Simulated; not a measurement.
# CoSi2 (Fm-3m): phonon-mediated transition temperature

Wanted: λ, ω_log and Tc of CoSi2 (Fm-3m). The cell shown first is a relaxed one, from steps not shown here.

Program: an electronic-structure code. Level of theory: DFT PBE, scalar-relativistic, plane waves, PseudoDojo norm-conserving pseudopotentials, in the first sound run; inputs show where later runs differ. Results are calculated unless marked as measured.

### Step 1. The cell after earlier relaxation steps

It takes space group Fm-3m (No. 225, cubic). The conventional cell has a = 5.360 Å, b = 5.360 Å, c = 5.360 Å, α = 90.00°, β = 90.00°, γ = 90.00°. Co has 8 Si at 2.32 Å nearest. Nearest to Si lie 4 Co at 2.32 Å. Farther neighbours are not listed.

### Step 2. Coupling and resistivity: PseudoDojo files

The run that gives the couplings also evaluates McMillan's and Allen and Dynes's formulas and, where asked, the Eliashberg equations, over a range of μ*.

File input.yaml:

```yaml
crystal:
  lattice:
    - [0.0, 2.680158591, 2.680158591]
    - [2.680158591, 0.0, 2.680158591]
    - [2.680158591, 2.680158591, 0.0]
  atoms:
    - { symbol: Co, position: [0.0, 0.0, 0.0] }
    - { symbol: Si, position: [0.25, 0.25, 0.25] }
    - { symbol: Si, position: [0.75, 0.75, 0.75] }
kpoints:
  mp_grid: { grid: [9, 9, 9] }
hamiltonian:
  xc: pbe
  pseudopotentials: { kind: nc, accuracy: standard }
scf:
  occupations: { method: methfessel_paxton, width: 0.2 }
output:
  eigenvalues: true
phonons:
  method: dfpt
  qmesh: [3, 3, 3]
  temperatures: { t_max: 1000, t_step: 50 }
  qpath:
    path:
      - [[0.0, 0.0, 0.0], [0.5, 0.0, 0.5], [0.625, 0.25, 0.625]]
      - [[0.375, 0.375, 0.75], [0.0, 0.0, 0.0], [0.5, 0.5, 0.5], [0.5, 0.25, 0.75], [0.5, 0.0, 0.5]]
    npoints: 6
  electrical_resistivity:
    mesh: [16, 16, 16]
    temperatures: [20.0, 50.0, 80.0, 100.0, 150.0, 200.0, 273.0, 300.0, 400.0, 500.0, 600.0, 800.0]
  superconductivity: { mesh: [16, 16, 16], eliashberg_equations: false }
```

Run with:

```sh
$ dft run input.yaml --threads 16 --pin off --max-ram 92160MiB --backend cuda --events-out ev --progress --plain --runs-dir out --max-vram 78GiB
```

Numbers of over 12 decimals in the logs are rounded to 6 here.

Log:

```text
Engine: dft, aarch64-unknown-linux-gnu
Pseudopotentials: kind: nc
Pseudopotential: Co, nc, valence charge 17, recommended cutoff 1306.14654 eV (normal), Co.nc.paw (PseudoDojo's, or run here from an input of PseudoDojo's; its table is named by hamiltonian.pseudopotentials.accuracy)
Pseudopotential: Si, nc, valence charge 4, recommended cutoff 489.804952 eV (normal), Si.nc.paw (PseudoDojo's, or run here from an input of PseudoDojo's; its table is named by hamiltonian.pseudopotentials.accuracy)
Functional definition: PBE
  parameter kappa = 0.804
  parameter beta = 0.066725
  exchange = pbe_x(kappa = kappa, mu = beta*pi^2/3)
  correlation = pbe_c(beta = beta)
[...]
Crystal: 3 atoms, lattice volume = 38.504 Å³
Basis set: ecut = 1306.14654 eV, 4111 PW (Γ), exchange–correlation on 90×90×90 points (8 copies of the dense FFT grid, shifted against one another)
Bands: 17, of which v1, the nominal top of the filled ones, is band 13 counted from 1 (12 counted from 0)
Symmetry: 48 space group operations
k-points: 35 of 729
Non-local potential: Co, projectors of the file, l = 0: 2, l = 1: 2, l = 2: 2
Non-local potential: Si, projectors of the file, l = 0: 2, l = 1: 2, l = 2: 2
Initial density: superposition of atomic densities (chi_scale 0.1, normalization cell, long waves kept (reshape's long-wave potential 0.00 eV rms))
Initial wavefunctions: pseudopotential atomic-orbital guess
[...]
Functional: x = pbe(κ = 0.804, μ = 0.219515), c = pbe(β = 0.066725)
SCF iter   1: F=—  HF=-4397.440400 eV  |F-HF|=—  |Δ(HF+E_count)|=         —  Δρ=1.27e-1  dr2=8.35e0  ethr=3.10e-3  ⟨swp⟩=5.2  Hψ=3006  notcnv=0
preconditioner: auto → none  [insulator: Δε(μ)=0.142 eV  Ē_g=8.761 eV  σ=0.200 eV  W_gap=0.52  n_scr=14 (ndim 8)  ℏωp=24.7 eV  f_vac=0.000  D(μ)=0.94/eV (n_scr^D=8)  ε∞_Penn≈8.9]
SCF iter   2: F=—  HF=-4403.636439 eV  |F-HF|=—  |Δ(HF+E_count)|=    6.20e0  S|Δr|=    0.00e0  Δρ=4.42e-1  dr2=7.05e1  ethr=3.10e-3  ⟨swp⟩=3.7  Hψ=1712  notcnv=1  recentre
[...]
SCF iter  11: F=-4395.999499 eV  HF=-4395.999499 eV  |F-HF|=0.00e0  |Δ(HF+E_count)|=  2.55e-11  S|Δr|=    0.00e0  Δρ=7.64e-8  dr2=3.61e-13  ethr=1.00e-12  ⟨swp⟩=7.2  Hψ=3150  notcnv=0
SCF 1 converged in 11 iterations: F = -4395.999499 eV  dr2 = 3.61e-13
phonons: the bands overlap, so this run is a metal and interpolates without the dipole-dipole term. If the crystal is really an insulator or semiconductor, its LO-TO splitting is missing
[...]
NSCF: frozen V_eff on 35 k-points, pencils in batches of 32, up to order 68
[...]
NSCF: frozen V_eff on 35 k-points
[...]
DFPT response loops at q = (0, 0, 0) (fractional): preconditioner auto → Kerker (q_TF=auto, 2.539 Å⁻¹) (partly filled bands, converged f_vac=0.001); β = 1.00, the filter's whole step (`scf.mixing.beta` (0.50) is not read by the response loops under this deck's `scf.mixing.preconditioner`; to damp them name `kerker` or `kerker_dos`, under which they read `scf.mixing.beta`, and type it under 1.00, their step now; both keys bind the ground state too); Anderson in place of MSR1; while a model of the screening serves, it and β = 1 on shorter waves in the place of filter and β
[...]
NSCF: frozen V_eff on 35 k-points
[...]
DFPT response loops at q = (0, 0, 0.333333) (fractional): mixed as the last ones told, above
[...]
DFPT response loops at q = (0, 0.333333, 0.333333) (fractional): mixed as the last ones told, above
[...]
DFPT response loops at q = (0, 0.333333, -0.333333) (fractional): mixed as the last ones told, above
[...]
SCF iter   1: F=—  HF=-4397.440400 eV  |F-HF|=—  |Δ(HF+E_count)|=         —  Δρ=1.27e-1  dr2=8.35e0  ethr=3.10e-3  ⟨swp⟩=5.2  Hψ=3006  notcnv=0
SCF iter   2: F=—  HF=-4403.636439 eV  |F-HF|=—  |Δ(HF+E_count)|=    6.20e0  S|Δr|=    0.00e0  Δρ=4.42e-1  dr2=7.05e1  ethr=3.10e-3  ⟨swp⟩=3.7  Hψ=1712  notcnv=1  recentre
SCF iter   3: F=—  HF=-4396.318480 eV  |F-HF|=—  |Δ(HF+E_count)|=    7.32e0  S|Δr|=    0.00e0  Δρ=5.56e-2  dr2=1.58e0  ethr=3.10e-3  ⟨swp⟩=3.5  Hψ=1675  notcnv=0
SCF iter   4: F=—  HF=-4396.012920 eV  |F-HF|=—  |Δ(HF+E_count)|=   3.06e-1  S|Δr|=    0.00e0  Δρ=2.04e-2  dr2=1.07e-1  ethr=3.10e-3  ⟨swp⟩=2.1  Hψ=1045  notcnv=0
[...]
SCF 2 converged in 11 iterations: F = -4395.999499 eV  dr2 = 3.48e-13
[...]
SCF converged after 11 iterations
[...]
Hall coefficient in a weak field at 50 K (a third of the trace): 2.326e-10 m³/C (as a tensor it moves by 5.2 % between the two finest meshes); by each state's relaxation time: 2.036e-10 m³/C; by a constant relaxation time: 2.329e-10 m³/C
  mean free path at 80 K (of a tensor a third of its trace): 125 nm by what each carries, 108 by the Fermi surface alone
  Hall coefficient in a weak field at 80 K (a third of the trace): 2.334e-10 m³/C (as a tensor it moves by 3.9 % between the two finest meshes); by each state's relaxation time: 2.075e-10 m³/C; by a constant relaxation time: 2.326e-10 m³/C
  mean free path at 100 K (of a tensor a third of its trace): 70.0 nm by what each carries, 61.4 by the Fermi surface alone
  Hall coefficient in a weak field at 100 K (a third of the trace): 2.304e-10 m³/C (as a tensor it moves by 3.4 % between the two finest meshes); by each state's relaxation time: 2.086e-10 m³/C; by a constant relaxation time: 2.325e-10 m³/C
  mean free path at 150 K (of a tensor a third of its trace): 28.8 nm by what each carries, 26.2 by the Fermi surface alone
  Hall coefficient in a weak field at 150 K (a third of the trace): 2.227e-10 m³/C (as a tensor it moves by 2.9 % between the two finest meshes); by each state's relaxation time: 2.073e-10 m³/C; by a constant relaxation time: 2.324e-10 m³/C
  mean free path at 200 K (of a tensor a third of its trace): 17.4 nm by what each carries, 16.1 by the Fermi surface alone
  Hall coefficient in a weak field at 200 K (a third of the trace): 2.178e-10 m³/C (as a tensor it moves by 2.8 % between the two finest meshes); by each state's relaxation time: 2.048e-10 m³/C; by a constant relaxation time: 2.324e-10 m³/C
  mean free path at 273 K (of a tensor a third of its trace): 11.1 nm by what each carries, 10.4 by the Fermi surface alone
  Hall coefficient in a weak field at 273 K (a third of the trace): 2.147e-10 m³/C (as a tensor it moves by 2.7 % between the two finest meshes); by each state's relaxation time: 2.028e-10 m³/C; by a constant relaxation time: 2.325e-10 m³/C
  mean free path at 300 K (of a tensor a third of its trace): 9.80 nm by what each carries, 9.22 by the Fermi surface alone
  Hall coefficient in a weak field at 300 K (a third of the trace): 2.142e-10 m³/C (as a tensor it moves by 2.7 % between the two finest meshes); by each state's relaxation time: 2.025e-10 m³/C; by a constant relaxation time: 2.325e-10 m³/C
  mean free path at 400 K (of a tensor a third of its trace): 6.94 nm by what each carries, 6.54 by the Fermi surface alone
  Hall coefficient in a weak field at 400 K (a third of the trace): 2.138e-10 m³/C (as a tensor it moves by 2.5 % between the two finest meshes); by each state's relaxation time: 2.026e-10 m³/C; by a constant relaxation time: 2.328e-10 m³/C
  mean free path at 500 K (of a tensor a third of its trace): 5.42 nm by what each carries, 5.09 by the Fermi surface alone
  Hall coefficient in a weak field at 500 K (a third of the trace): 2.147e-10 m³/C (as a tensor it moves by 2.2 % between the two finest meshes); by each state's relaxation time: 2.036e-10 m³/C; by a constant relaxation time: 2.332e-10 m³/C
  mean free path at 600 K (of a tensor a third of its trace): 4.46 nm by what each carries, 4.18 by the Fermi surface alone
  Hall coefficient in a weak field at 600 K (a third of the trace): 2.163e-10 m³/C (as a tensor it moves by 1.8 % between the two finest meshes); by each state's relaxation time: 2.051e-10 m³/C; by a constant relaxation time: 2.337e-10 m³/C
  mean free path at 800 K (of a tensor a third of its trace): 3.33 nm by what each carries, 3.08 by the Fermi surface alone
  Hall coefficient in a weak field at 800 K (a third of the trace): 2.208e-10 m³/C (as a tensor it moves by 1.4 % between the two finest meshes); by each state's relaxation time: 2.092e-10 m³/C; by a constant relaxation time: 2.350e-10 m³/C
  the resistivity times a path that all electrons share, by the Fermi surface of the deck's mesh alone (a third of the trace): 9.492e-16 Ω·m²
  not converged in the mesh (λ; λ_tr; the resistivity at 20 K by 10.70 %; the resistivity at 50 K by 11.57 %; the resistivity at 80 K by 11.14 %; the resistivity at 100 K by 11.08 %; the resistivity at 150 K by 11.37 %; the resistivity at 200 K by 11.65 %; the resistivity at 273 K by 11.81 %; the resistivity at 300 K by 11.83 %; the resistivity at 400 K by 11.79 %; the resistivity at 500 K by 11.68 %; the resistivity [...]
  vibrations of 27 cells: unjudged by the run; compare a larger repeat
  the changes of the potential over all sites missed a rigid shift's by 0.00 % (the site terms' by 0.00 %)
  at the force constants' own smearing the fine mesh and the k-points of their solves give squared frequencies that differ by 3.7 % of the larger at the most, at (0, 0, 0.3333)
--- Superconductivity: potentials and phonons of a 3×3×3 supercell ---
  pairing by harmonic phonons, in the closed forms alone; spin fluctuations are left out, and so is spin–orbit coupling
           mesh         λ    ħω_log (meV)  μ* declared at (meV)
       16×16×16    0.3952          25.278               31.297
          8×8×8    0.4182          25.348               31.260
          4×4×4    0.3400          26.672               32.233
  λ by the species' shares of the modes' patterns: Co 0.1671, Si 0.2282
  transition temperature on the deck's mesh (K), isotropic and anisotropic, restricted to the Fermi surface (FSR) and over the full bandwidth (FBW), and the last with the density of states resolved in a narrower window:
        μ*   McMillan   Allen–Dynes      iso. FSR      iso. FBW    aniso. FSR    aniso. FBW  narrow window
      0.08      1.805         1.836             -             -             -             -              -
      0.10      1.149         1.167             -             -             -             -              -
      0.12      0.667         0.677             -             -             -             -              -
      0.13      0.487         0.494             -             -             -             -              -
      0.14      0.343         0.348             -             -             -             -              -
      0.16      0.149         0.151             -             -             -             -              -
      0.20      0.012         0.012             -             -             -             -              -
  not judged without the Eliashberg equations: between neighbouring meshes, the two finest first, λ moves by 5.82 % and 18.71 %
  vibrations of 27 cells: unjudged by the run; compare a larger repeat
  the changes of the potential over all sites missed a rigid shift's by 0.00 % (the site terms' by 0.00 %)
  at the force constants' own smearing the fine mesh and the k-points of their solves give squared frequencies that differ by 3.7 % of the larger at the most, at (0, 0, 0.3333)
```

Run time: 28 s. Hardware: 1 × NVIDIA GB200 with 16 threads of Arm Neoverse V2, shared host; peak memory 4.1 GiB.

This run has no spin polarisation, although Co can carry a moment.

Numbers from this step:

| Item | Value |
| --- | --- |
| volume per atom | 12.83 Å³/atom |
| metallic on mesh | yes |
| gap on the k-mesh | 0 eV |
| zero-point energy | 0.1549 eV/cell |
| share of imaginary modes in the plain interpolation between solved wavevectors | 0 |
| highest frequency, solved or plainly interpolated | 382.6 cm⁻¹ |
| Debye temperature (second moment) | 540 K |
| resistivity at 300 K | 10.3 μΩ cm |
| coupling constant λ | 0.3952 |
| density of states at the Fermi level | 0.5243 states/eV a spin and cell |
| log mean phonon energy ħω_log | 25.28 meV |
| transport coupling constant λ_tr | 0.3837, 0.3837, 0.3837 (xx, yy, zz) |
| Drude plasma energy | 6.267, 6.267, 6.267 eV (xx, yy, zz) |
| resistivity times mean free path | 9.492, 9.492, 9.492 × 10⁻¹⁶ Ω m² (xx, yy, zz) |
| second-moment phonon energy ħω₂ | 31.30 meV |

Transition temperatures:

| μ* | McMillan Tc (K) | Allen–Dynes Tc (K) |
| --- | --- | --- |
| 0.08 | 1.8 | 1.84 |
| 0.1 | 1.15 | 1.17 |
| 0.12 | 0.667 | 0.677 |
| 0.13 | 0.487 | 0.494 |
| 0.14 | 0.343 | 0.348 |
| 0.16 | 0.149 | 0.151 |
| 0.2 | 0.012 | 0.0121 |

### Step 3. Electron–phonon run: finite displacements

Finite displacements in a supercell are the other road to force constants and couplings; here with the base functional.

This step: DFT PBE, scalar-relativistic, plane waves, PAW; PAW set soft_1.

input.yaml, as its differences from that of step 2:

```diff
@@ -2,5 +2,5 @@
   lattice:
-    - [0.0, 2.680158591, 2.680158591]
-    - [2.680158591, 0.0, 2.680158591]
-    - [2.680158591, 2.680158591, 0.0]
+    - [0.0, 2.6801166171, 2.6801166171]
+    - [2.6801166171, 0.0, 2.6801166171]
+    - [2.6801166171, 2.6801166171, 0.0]
   atoms:
@@ -13,3 +13,3 @@
   xc: pbe
-  pseudopotentials: { kind: nc, accuracy: standard }
+  pseudopotentials: { kind: paw, paw: { folder: soft_1 } }
 scf:
@@ -19,4 +19,4 @@
 phonons:
-  method: dfpt
-  qmesh: [3, 3, 3]
+  method: fd
+  supercell: [3, 3, 3]
   temperatures: { t_max: 1000, t_step: 50 }
```

Log:

```text
[...]
Crystal: 81 atoms, lattice volume = 1039.573 Å³
Basis set: ecut = 420 eV, 20179 PW (Γ), exchange–correlation on 160×160×160 points (8 copies of the dense FFT grid, shifted against one another)
Bands: 459, of which v1, the nominal top of the filled ones, is band 338 counted from 1 (337 counted from 0)
Symmetry: 1296 space group operations
k-points: 4 of 27
[...]
SCF iter   1: F=—  HF=-172777.680421 eV  |F-HF|=—  |Δ(HF+E_count)|=         —  Δρ=4.93e-8  dr2=1.75e-11  ethr=1.00e-12  ⟨swp⟩=3.0  Hψ=4511  notcnv=0  defer=97
[...]
SCF iter   2: F=-172777.680421 eV  HF=-172777.680421 eV  |F-HF|=1.46e-10  |Δ(HF+E_count)|=  8.73e-11  S|Δr|=    0.00e0  Δρ=2.62e-8  dr2=5.47e-12  ethr=1.00e-12  ⟨swp⟩=17.5  Hψ=8991  notcnv=0
SCF 1 converged in 2 iterations: F = -172777.680421 eV  dr2 = 5.47e-12
[...]
Symmetry: 8 space group operations
k-points: 6 of 27 (time reversal used)
[...]
iter 1 solved again at ethr=8.96e-9 eV; its pass at ethr=3.10e-3 eV (dr2=6.05e-5 eV) is discarded
[...]
SCF iter   9: F=-172777.680379 eV  HF=-172777.680379 eV  |F-HF|=5.82e-11  |Δ(HF+E_count)|=    0.00e0  S|Δr|=    0.00e0  Δρ=1.64e-8  dr2=2.56e-12  ethr=1.00e-12  ⟨swp⟩=4.0  Hψ=10347  notcnv=0
SCF 2 converged in 9 iterations: F = -172777.680379 eV  dr2 = 2.56e-12
[...]
SCF iter   8: F=-172777.680390 eV  HF=-172777.680390 eV  |F-HF|=0.00e0  |Δ(HF+E_count)|=  2.91e-11  S|Δr|=    0.00e0  Δρ=2.09e-8  dr2=3.89e-12  ethr=1.00e-12  ⟨swp⟩=4.0  Hψ=13785  notcnv=0
SCF 3 converged in 8 iterations: F = -172777.680390 eV  dr2 = 3.89e-12
[...]
Crystal: 3 atoms, lattice volume = 38.503 Å³
Basis set: ecut = 420 eV, 749 PW (Γ), exchange–correlation on 54×54×54 points (8 copies of the dense FFT grid, shifted against one another)
Bands: 17, of which v1, the nominal top of the filled ones, is band 13 counted from 1 (12 counted from 0)
[...]
SCF iter   1: F=—  HF=-6400.480118 eV  |F-HF|=—  |Δ(HF+E_count)|=         —  Δρ=1.50e-1  dr2=9.28e0  ethr=3.10e-3  ⟨swp⟩=5.0  Hψ=2979  notcnv=0
[...]
SCF iter   2: F=—  HF=-6399.643852 eV  |F-HF|=—  |Δ(HF+E_count)|=   8.36e-1  S|Δr|=    0.00e0  Δρ=5.90e-2  dr2=2.08e0  ethr=3.10e-3  ⟨swp⟩=2.2  Hψ=1189  notcnv=0
[...]
SCF 4 converged in 10 iterations: F = -6399.173349 eV  dr2 = 8.97e-12
[...]
SCF converged after 2 iterations
[...]
vibrations of 27 cells: unjudged by the run; compare a larger repeat
[...]
--- Superconductivity: potentials and phonons of a 3×3×3 supercell ---
[...]
mesh         λ    ħω_log (meV)  μ* declared at (meV)
       16×16×16    0.3976          25.308               31.316
          8×8×8    0.4203          25.384               31.280
          4×4×4    0.3420          26.735               32.258
  λ by the species' shares of the modes' patterns: Co 0.1672, Si 0.2303
[...]
0.08      1.860         1.892             -             -             -             -              -
      0.10      1.191         1.210             -             -             -             -              -
      0.12      0.697         0.707             -             -             -             -              -
      0.13      0.511         0.518             -             -             -             -              -
      0.14      0.362         0.367             -             -             -             -              -
      0.16      0.160         0.162             -             -             -             -              -
      0.20      0.014         0.014             -             -             -             -              -
[...]
vibrations of 27 cells: unjudged by the run; compare a larger repeat
[...]
```

The job ended after 26 s (1 × NVIDIA GB200 with 16 threads; peak memory 3.7 GiB; 3.5 min of CPU time).

This step gave:

```yaml
zero_point_energy: 0.1545 eV/cell
highest_frequency_solved_or_plainly_interpolated: 380.9 cm⁻¹
debye_temperature_second_moment: 538 K
resistivity_at_300_k: 10.32 μΩ cm
coupling_constant_lambda: 0.3976
density_of_states_at_the_fermi_level: 0.522 states/eV a spin and cell
log_mean_phonon_energy_omega_log: 25.31 meV
transport_coupling_constant_lambda_tr: 0.3853, 0.3853, 0.3853 (xx, yy, zz)
drude_plasma_energy: 6.27, 6.27, 6.27 eV (xx, yy, zz)
resistivity_times_mean_free_path: 9.503, 9.503, 9.503 × 10⁻¹⁶ Ω m² (xx, yy, zz)
second_moment_phonon_energy_omega: 31.32 meV
```

Transition temperatures:

| μ* | McMillan Tc (K) | Allen–Dynes Tc (K) |
| --- | --- | --- |
| 0.08 | 1.86 | 1.89 |
| 0.1 | 1.19 | 1.21 |
| 0.12 | 0.697 | 0.707 |
| 0.13 | 0.511 | 0.518 |
| 0.14 | 0.362 | 0.367 |
| 0.16 | 0.16 | 0.162 |
| 0.2 | 0.0135 | 0.0137 |

(Continued in part 2 of 2.)

[Logs are printed without paths, hosts, clocks, repeated set-up lines and the standing remarks that a program may print on its own settings, such as how far it seeks lower states.]

[Hosts, paths, dates, database ids (printed as entryN), source tags and the programs' standing remarks are cut or masked in the printed files.]
